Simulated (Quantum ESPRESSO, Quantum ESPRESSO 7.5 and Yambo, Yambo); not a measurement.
# How the form of the self-energy moves the gap of Cu2O (Cuprite)

Wanted: the gap of Cu2O (Cuprite) under several approximations, with cost.

Program: Quantum ESPRESSO 7.5 and Yambo 5.3.0. Level of theory: LDA and many-body steps on it, plane waves. Results are calculated unless marked as measured.

The database entry behind the starting cell differs from later determinations by our own check (0.1 to 0.3 % short, probably kX units), so it need not match the best structure at ambient conditions.

In doubt: a PseudoDojo file used here is known to give poor structures and forces, which bears on pressures, cells, forces and phonons.

## (1) The structure

It takes space group Pn-3m (No. 224, cubic). Conventional cell: a = 4.260 Å, b = 4.260 Å, c = 4.260 Å, α = 90.00°, β = 90.00°, γ = 90.00°. Nearest to Cu lie 2 O at 1.84 Å. Nearest to O lie 4 Cu at 1.84 Å. Farther neighbours and most contacts between anions are not listed.

Coordinates:

```cif
data_structure
_symmetry_space_group_name_H-M 'P 1'
_symmetry_Int_Tables_number 1
_cell_length_a 4.2600
_cell_length_b 4.2600
_cell_length_c 4.2600
_cell_angle_alpha 90.000
_cell_angle_beta 90.000
_cell_angle_gamma 90.000
_cell_volume 77.31
loop_
_atom_site_label
_atom_site_type_symbol
_atom_site_fract_x
_atom_site_fract_y
_atom_site_fract_z
_atom_site_occupancy
Cu1 Cu 0.25000 0.25000 0.25000 1
Cu2 Cu 0.25000 0.75000 0.75000 1
Cu3 Cu 0.75000 0.75000 0.25000 1
Cu4 Cu 0.75000 0.25000 0.75000 1
O5 O 0.00000 0.00000 0.00000 1
O6 O 0.50000 0.50000 0.50000 1
```

The cell and positions come from the Crystallography Open Database and are kept as given unless a step says otherwise.

## (2) Empty states on the mesh, 4×4×4 mesh, 366 bands

This step: Quantum ESPRESSO 7.5; DFT, LDA, plane waves, norm-conserving pseudopotentials.

The sums over transitions need many empty states on a uniform mesh; this step solves for them.

File pw.in:

```
&control
  calculation = 'nscf'
  prefix = 'x'
  outdir = 'o'
  pseudo_dir = 'pseudo'
/
&system
  ibrav = 0
  nat = 6
  ntyp = 2
  ecutwfc = 76.0
  nbnd = 366
  force_symmorphic = .true.
/
&electrons
  conv_thr = 1e-9
  electron_maxstep = 80
  diago_full_acc = .true.
  diago_thr_init = 5e-6
/
ATOMIC_SPECIES
  Cu 63.546 Cu.upf
  O 15.999 O.upf
CELL_PARAMETERS angstrom
  4.2600000000 0.0000000000 0.0000000000
  0.0000000000 4.2600000000 0.0000000000
  0.0000000000 0.0000000000 4.2600000000
ATOMIC_POSITIONS crystal
  Cu 0.2500000000 0.2500000000 0.2500000000
  Cu 0.2500000000 0.7500000000 0.7500000000
  Cu 0.7500000000 0.7500000000 0.2500000000
  Cu 0.7500000000 0.2500000000 0.7500000000
  O 0.0000000000 0.0000000000 0.0000000000
  O 0.5000000000 0.5000000000 0.5000000000
K_POINTS automatic
  4 4 4 0 0 0
```

Run with:

```console
$ OMP_NUM_THREADS=1 mpirun -n 8 pw.x -nk 4 -in pw.in > pw.out
```

The log of the run:

```text
Program PWSCF v.7.5 starts

     This program is part of the open-source Quantum ESPRESSO suite
     for quantum simulation of materials; please cite
         "P. Giannozzi et al., J. Phys.:Condens. Matter 21 395502 (2009);
         "P. Giannozzi et al., J. Phys.:Condens. Matter 29 465901 (2017);
         "P. Giannozzi et al., J. Chem. Phys. 152 154105 (2020);
     in publications or presentations arising from this work. More details at

     Atomic positions and unit cell read from directory:
     o/x.save/

     Message from routine setup:
[...]
38.2957  38.2957  38.3545  38.3545  38.6197  38.6197  41.9026  41.9026
     [... 34 further rows ...]
   147.5674 147.5674 147.7335 147.7335 148.0315 148.0315 148.9934 148.9934
   149.3288 149.3288 149.9315 149.9315 150.3369 150.3369

          k = 0.0000 0.2500 0.2500 (  5866 PWs)   bands (ev):

     [... further k-points ...]

     highest occupied, lowest unoccupied level (ev):    10.9200   11.4279

     XML data file, pseudopotentials, collected wavefunctions

=------------------------------------------------------------------------------=
   JOB DONE.
=------------------------------------------------------------------------------=
```

Run time: 54 s. Hardware: 8 MPI ranks of Arm Neoverse V1, shared host; peak memory 1.2 GiB; 7.2 min of CPU time.

This step gave:

```
gap                                                           : 0.5079 eV
k of the valence top                                          : 0, 0, 0
k of the conduction bottom                                    : 0, 0, 0
least direct gap                                              : 0.5079 eV
k points computed                                             : 10
lowest point of the top converged band, above the valence top : 139.4170 eV
```

On this mesh the gap is 0.508 eV.

The density comes from a self-consistent run that is not shown.

## (3) Conversion and set-up

This step: Yambo 5.3.0; conversion and set-up on LDA, plane waves, norm-conserving pseudopotentials.

The states are converted to the many-body program's format and the q mesh is built.

Run with:

```console
$ (cd o/x.save; p2y > p2y.log; mv SAVE ../..); yambo > setup.log
```

The log of the run:

```text
 Yambo, version 5.3.0

 [02] CORE Variables Setup
 =========================

  [02.01] Unit cells
  ==================

  Cell kind             :  CUB
  Atoms in the cell     :  Cu  O
  number of Cu atoms    :   4
  number of O  atoms    :  2

  List of atomic masses
  Mass of Cu    :  63.54600
  Mass of O     :  15.99900

  List of atomic coordinates    : [cc]
  Cu1       :  2.012558  2.012558  2.012558  order 1
  Cu2       :  2.012558  6.037675  6.037675  order 2
  Cu3       :  6.037675  6.037675  2.012558  order 3
  Cu4       :  6.037675  2.012558  6.037675  order 4
[...]
IBZ Q-points                                      :  10
 BZ  Q-points                                      :   64

 K/Q-points units:
 rlu = crystal or reduced units; cc = cartesian coordinates; iku = interal k-units

 Q [ 1]         [rlu]:  0.000000  0.000000  0.000000
 Q [ 2]         [rlu]:  0.000000  0.000000  0.250000
 Q [ 3]         [rlu]:  0.000000  0.000000 -0.500000
[...]
Q [ 8]         [rlu]:  0.250000  0.250000 -0.500000
 Q [ 9]         [rlu]:  0.250000 -0.500000 -0.500000
 Q [10]         [rlu]: -0.500000 -0.500000 -0.500000

  [03.01] X indexes
  =================

   [03.01.01] Sigma indexes
   ========================

 [06] Game Over & Game summary
```

## (4) G0W0, Godby-Needs plasmon pole

Now the one-shot GW correction: screening in the RPA, then the self-energy of the levels asked for.

This step: G0W0 on LDA, plane waves, norm-conserving pseudopotentials.

File gw2.in:

```
HF_and_locXC
gw0
dyson
ppa
em1d
rim_cut
RandQpts= 1000000
RandGvec= 1 RL
EXXRLvcs= 76 Ry
VXCRLvcs= 304 Ry
Chimod= "HARTREE"
% BndsRnXp
 1 | 175 |
%
NGsBlkXp= 10 Ry
% LongDrXp
 1 | 1 | 1 |
%
% GbndRnge
 1 | 175 |
%
DysSolver= "n"
ExtendOut
PPAPntXp= 27.21138 eV
% QPkrange
 1 | 1 | 43 | 46 |
%
```

Run with:

```console
$ OMP_NUM_THREADS=1 mpirun -n 8 yambo -F gw2.in -J gw2 -C gw2 > gw2.log
```

The log of the run:

```text
 Yambo, version 5.3.0

 [02] CORE Variables Setup
 =========================

  [... cell, symmetries and grids as in the set-up ...]

  [02.05] Energies & Occupations
  ==============================

  [X] === General ===
  [X] Electronic Temperature                        :  0.000000  0.000000 [eV K]
  [X] Bosonic    Temperature                        :  0.000000  0.000000 [eV K]
  [X] Finite Temperature mode                       : no
  [X] El. density                                   :  0.11383E+25 [cm-3]
  [X] Fermi Level                                   :  10.91996 [eV]

  [X] === Gaps and Widths ===
  [X] Conduction Band Min                           :  0.507931 [eV]
  [X] Valence Band Max                              :  0.000000 [eV]
  [X] Filled Bands                                  :   44
  [X] Empty Bands                                   :    45   366
  [X] Direct Gap                                    :  0.507931 [eV]
  [X] Direct Gap localized at k                     :  1
  [X] Indirect Gap                                  :  0.507931 [eV]
  [X] Indirect Gap between kpts                     :  1  1
  [X] Last valence band width                       :  0.668997 [eV]
  [X] 1st conduction band width                     :  1.887473 [eV]

 [03] Transferred momenta grid and indexing
 ==========================================

 IBZ Q-points                                      :  10
 BZ  Q-points                                      :   64

 K/Q-points units:
 rlu = crystal or reduced units; cc = cartesian coordinates; iku = interal k-units

 Q [ 1]         [rlu]:  0.000000  0.000000  0.000000
 Q [ 2]         [rlu]:  0.000000  0.000000  0.250000
 Q [ 3]         [rlu]:  0.000000  0.000000 -0.500000
 Q [ 4]         [rlu]:  0.000000  0.250000  0.250000
 Q [ 5]         [rlu]:  0.000000  0.250000 -0.500000
 Q [ 6]         [rlu]:  0.000000 -0.500000 -0.500000
 Q [ 7]         [rlu]:  0.250000  0.250000  0.250000
 Q [ 8]         [rlu]:  0.250000  0.250000 -0.500000
 Q [ 9]         [rlu]:  0.250000 -0.500000 -0.500000
 Q [10]         [rlu]: -0.500000 -0.500000 -0.500000

 [04] Coloumb potential Random Integration (RIM)
 ===============================================

  [04.01] RIM initialization
  ==========================

  * Diagonal components only detected *

  8 x (sBL volume)        :  0.059433 [a.u.]
  sBZ random points       :  1000000
  Points outside the sBZ  :   7992674
  RL volume               :  0.475460 [a.u.]
  Integrated volume       :  0.475896 [a.u.]

  [04.02] RIM integrals
  =====================

  Gamma point sphere radius             :  0.070788 [a.u.]
  Points outside the sphere             :   799758
  [Int_sBZ(q=0) 1/q^2]*(Vol_sBZ)^(-1/3) =:  7.677921
                                 should be <:  7.795600

  Summary of Coulomb integrals for non-metallic bands |Q|[au] RIM/Bare

  Q [1] 0.100000E-4 0.984904 * Q [2] 0.195124 1.050352
  Q [4] 0.275947 1.049366 * Q [7] 0.337965 1.034451
  Q [3] 0.390249 1.019613 * Q [5] 0.436311 1.017741
  Q [8] 0.477955 1.015471 * Q [6] 0.551895 1.012059
  Q [9] 0.585373 1.010860 * Q [10] 0.675930 1.008585

 [WARNING] [Xp] User bands 1-175 break level degeneracy

 [05] Dipoles
 ============

  [05.01] Setup: observables and procedures
  =========================================

  [WARNING] [x,Vnl] slows the Dipoles computation. To neglect it rename the ns.kb_pp file

 [06] Dynamic Dielectric Matrix (PPA)
 ====================================

 [SLK-Inversion]  Pools        :  2
 [SLK-Inversion]  BLACS grid   :  2  2

 [WR./gw2//ndb.pp]---------------------------------------------------------------
  Brillouin Zone Q/K grids (IBZ/BZ)                :   10   64   10   64
  RL vectors                                       :   7153 [WF]
  Coulomb cutoff potential                         : none
  Electronic Temperature                           :  0.000000 [K]
  Bosonic    Temperature                           :  0.000000 [K]
  PPA    diel. fun.  energies                      : Slater exchange(X)+Perdew & Wang(C)
  wavefunctions                                    : Slater exchange(X)+Perdew & Wang(C)
  Global Gauge                                     : length
  X matrix size                                    :  305
  X band range                                     :    1  175
  X e/h energy range                               : -1.000000 -1.000000 [eV]
  X Time ordering                                  : R
  X Hxc Kernel                                     : HARTREE
  X Drude frequency                                :  0.000000  0.000000
  X poles                                          :  100.0000 [o/o]
  RL vectors in the sum                            :   7153
  [r,Vnl] included                                 : yes
  Field direction                                  :  0.577350E-5  0.577350E-5  0.577350E-5
  BZ energy Double Grid                            : no
  BZ energy DbGd points                            : 0
  BZ Q point size factor                           : -1.000000
  X Optical Averaged directions                    : none

 [07] Local Exchange-Correlation + Non-Local Fock
 ================================================

 [VXC] Plane waves :   46753
 [EXS] Plane waves :   5887

 QP @ state[ 1 ] K range:  1  1
 QP @ state[ 1 ] b range:   43   46

 [xc] Functional : Slater exchange(X)+Perdew & Wang(C)
 [xc] LIBXC used to calculate xc functional
  PP Number of Atomic Species                      :  2
  NLCC RL compoments                               :   46753
  PP Number of Atomic Species                      :  2
  NLCC RL compoments                               :   46753

 [xc] E_xc :  -76.19107 [Ha]
      E_xc :  -152.3821 [Ry]

  Local XC kind (lXC) : Slater exchange(X)+Perdew & Wang(C)
  Non-Local XC kind (nlXC) : Hartree-Fock

  Corrections @ K [1] :  [eV]
 <43|nlXC|43> = -35.18527 -0.28159E-17 <43|lXC|43> = -29.28834  0.10031E-15
 <44|nlXC|44> = -35.18525  0.47656E-18 <44|lXC|44> = -29.28834 -0.18882E-15
 <45|nlXC|45> = -25.55016  0.49108E-18 <45|lXC|45> = -27.93615  0.75527E-15
 <46|nlXC|46> = -6.565774  0.22951E-17 <46|lXC|46> = -10.40199  0.000000

 [08] Dyson equation: Newton solver
 ==================================

  [08.01] G0W0 (W PPA)
  ====================

  [  GW  ] Bands range     :    1  175
  [GW/PPA] G damping       :  0.100000 [eV]

  QP @ state[ 1 ] K range:  1  1
  QP @ state[ 1 ] b range:   43   46

   Sc/G bands                                       :    1  175
   Sc/G damping                                     :  0.100000 ev
   Sc bands terminator                              : no
   Sx RL components                                 :   5887

   QP @ state[ 1 ] K range                          :  1  1
   QP @ state[ 1 ] b range                          :   43   46
   GF energies kind                                 : Slater exchange(X)+Perdew & Wang(C)
   GF WF`s kind                                     : Slater exchange(X)+Perdew & Wang(C)
   Xs energies kind                                 : Slater exchange(X)+Perdew & Wang(C)
   Xs WF`s kind                                     : Slater exchange(X)+Perdew & Wang(C)

 [11] Game Over & Game summary
```

Numbers from this step:

```
G0W0 gap on the points computed              : 1.359 eV
starting gap on the mesh                     : 0.5079 eV
k of the valence top                         : 0, 0, 0
k of the conduction bottom                   : 0, 0, 0
least direct G0W0 gap on the computed points : 1.359 eV
Z at the valence top                         : 0.7342
Z at the conduction bottom                   : 0.7426
```

The gap on the mesh goes from 0.51 eV to 1.36 eV, a correction of +0.85 eV.

[end of part 1 of 2]

[Paths, hosts, dates, memory and timing lines, banners, echoed tables and standing remarks are left out of the program output.]

[Logs are printed without paths, hosts, clocks, repeated set-up lines and the standing remarks that a program may print on its own settings, such as how far it seeks lower states.]

[Runs of the session that timed out or met a known fault of the program may be left out.]

[Hosts, paths, dates, database ids (printed as entryN), source tags and the programs' standing remarks are cut or masked in the printed files.]
